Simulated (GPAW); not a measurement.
Two runs on GaS (P6_3/mmc).

Symmetry: P6_3/mmc, No. 194, hexagonal system. The conventional cell has a = 3.585 Å, b = 3.585 Å, c = 15.500 Å, α = 90.00°, β = 90.00°, γ = 120.00°. Ga has 3 S at 2.34 Å and 1 Ga at 2.48 Å nearest. Nearest to S lie 3 Ga at 2.34 Å. Farther neighbours and most contacts between anions are not listed.

```xyz
8
Lattice="3.5850 0.0000 0.0000 -1.7925 3.1047 0.0000 0.0000 0.0000 15.5000" Properties=species:S:1:pos:R:3 pbc="T T T"
Ga    0.0000    2.0698    2.6350
Ga    1.7925    1.0349   10.3850
Ga    0.0000    2.0698    5.1150
Ga    1.7925    1.0349   12.8650
S     0.0000    2.0698    9.3000
S     1.7925    1.0349    1.5500
S     0.0000    2.0698   13.9500
S     1.7925    1.0349    6.2000
```

The cell and positions come from the Crystallography Open Database and are kept as given unless a step says otherwise.

The first (GPAW, G0W0 on LDA, PAW, 6×6×1 mesh, 514 bands, screening to 120 eV, Godby-Needs plasmon pole) moved the gap on the mesh from 1.42 eV to 2.36 eV.

**Question.** What gap does the second give (GPAW, one-shot HSE06 on LDA, PAW, 6×6×1 mesh, static)?

2.32 eV, that is −0.04 eV from the first. A hybrid holds a fixed share of exchange, and no screening is computed.

The 6×6×1 mesh is coarse for this cell, which bears on the long-range parts of exchange and screening.

Wall times in the study that this comes from, which may hold more runs than are used here (GPAW, GaS, 8 atoms, cutoff 450 eV), all on 4 MPI ranks of Arm Neoverse V1, shared host:

| run | level | k-mesh | bands | screening cutoff | frequencies | wall time |
| --- | --- | --- | --- | --- | --- | --- |
| SCF | LDA | 6×6×2 | – | – | – | 14 s |
| states at fixed density | LDA | 6×6×1 | 1118 | – | – | 2 min |
| G0W0 | LDA | 6×6×1 | 514 | 120 eV | plasmon pole | 8.4 min |
| hybrid levels | HSE06 on LDA | 6×6×1 | – | – | – | 5.1 s |

Each time is that of one step. Some steps read the files of earlier runs, which need not all be listed here.

[Paths, hosts, dates, memory and timing lines, banners, echoed tables and standing remarks are left out of the program output.]

[Logs are printed without paths, hosts, clocks, repeated set-up lines and the standing remarks that a program may print on its own settings, such as how far it seeks lower states.]

[Runs of the session that timed out or met a known fault of the program may be left out.]

[Hosts, paths, dates, database ids (printed as entryN), source tags and the programs' standing remarks are cut or masked in the printed files.]
